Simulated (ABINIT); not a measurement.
A series of runs on BN (P6_3/mmc).

```cif
data_structure
_symmetry_space_group_name_H-M 'P 1'
_symmetry_Int_Tables_number 1
_cell_length_a 2.5040
_cell_length_b 2.5040
_cell_length_c 6.6612
_cell_angle_alpha 90.000
_cell_angle_beta 90.000
_cell_angle_gamma 120.000
_cell_volume 36.17
loop_
_atom_site_label
_atom_site_type_symbol
_atom_site_fract_x
_atom_site_fract_y
_atom_site_fract_z
_atom_site_occupancy
B1 B 0.33333 0.66667 0.25000 1
B2 B 0.66667 0.33333 0.75000 1
N3 N 0.33333 0.66667 0.75000 1
N4 N 0.66667 0.33333 0.25000 1
```

The cell and positions come from the Crystallography Open Database and are kept as given unless a step says otherwise.

One G0W0 run on LDA (6×6×2 mesh, 206 bands, screening to 244.9 eV, Godby-Needs plasmon pole) corrected all points of the mesh. The rows give the lowest empty level at some of them and its correction, each set counted from its own valence top. Program: ABINIT 10.8.3.

```csv
k point,LDA level (eV),correction (eV)
"(0.500, 0.000, 0.000)",4.123,1.641
"(0.500, 0.000, 0.500)",4.602,1.685
Γ,4.957,1.468
"(0.333, 0.000, 0.000)",6.759,1.850
"(0.000, 0.000, 0.500)",7.339,1.683
"(0.167, 0.167, 0.500)",7.799,1.932
```

**Question.** Fit the values against the LDA level by a straight line and predict the withheld point, (0.333, 0.167, 0.500) (LDA level = 5.323). How good is the prediction?

Least squares: the means are x = 5.93 and y = 1.710 eV; Σ(x − x̄)(y − ȳ) = 0.8857 and Σ(x − x̄)² = 12.14, so the slope is 0.07296.

correction: 1.277 +0.0730 x eV, with an r.m.s. residual of 0.107 eV. It predicts 1.666 eV; the run gave 1.747 eV, a miss of +0.081 eV, 17 % of the range of the series. The form is too simple for this series.

A rigid shift has slope zero. Here the lowest empty band is stretched by 7.3 %, and over these points the correction spans 0.46 eV. The scatter about the line shows that the correction follows the character of each state, not its energy alone.

Limits: not at the basis limit; coarse k mesh.

Wall times in the study that this comes from, which may hold more runs than are used here (ABINIT, LDA, BN, 4 atoms, cutoff 36 Ha), all on 4 MPI ranks of Arm Neoverse V1, shared host:

| run | k-mesh | bands | screening cutoff | frequencies | wall time |
| --- | --- | --- | --- | --- | --- |
| SCF | 9×9×4 | – | – | – | 12 s |
| states at fixed density | 6×6×2 | 214 | – | – | 66 s |
| screening | 6×6×2 | 206 | 9 Ha | plasmon pole | 2.1 min |
| G0W0 self-energy | 6×6×2 | 206 | 9 Ha | plasmon pole | 25 min |

Each time is that of one step. Some steps read the files of earlier runs, which need not all be listed here.

[Paths, hosts, dates, memory and timing lines, banners, echoed tables and standing remarks are left out of the program output.]

[Logs are printed without paths, hosts, clocks, repeated set-up lines and the standing remarks that a program may print on its own settings, such as how far it seeks lower states.]

[Runs of the session that timed out or met a known fault of the program may be left out.]

[Hosts, paths, dates, database ids (printed as entryN), source tags and the programs' standing remarks are cut or masked in the printed files.]

[G0W0 gaps are taken among the corrected bands and points alone; a level outside them can change the order at an edge.]

[Where the unnamed code stands beside ABINIT at settings called matched, ABINIT's density can come from a denser mesh and the files from another edition; pairs whose starting gaps differed by over 0.03 eV were left out, so agreement reads better than it is.]
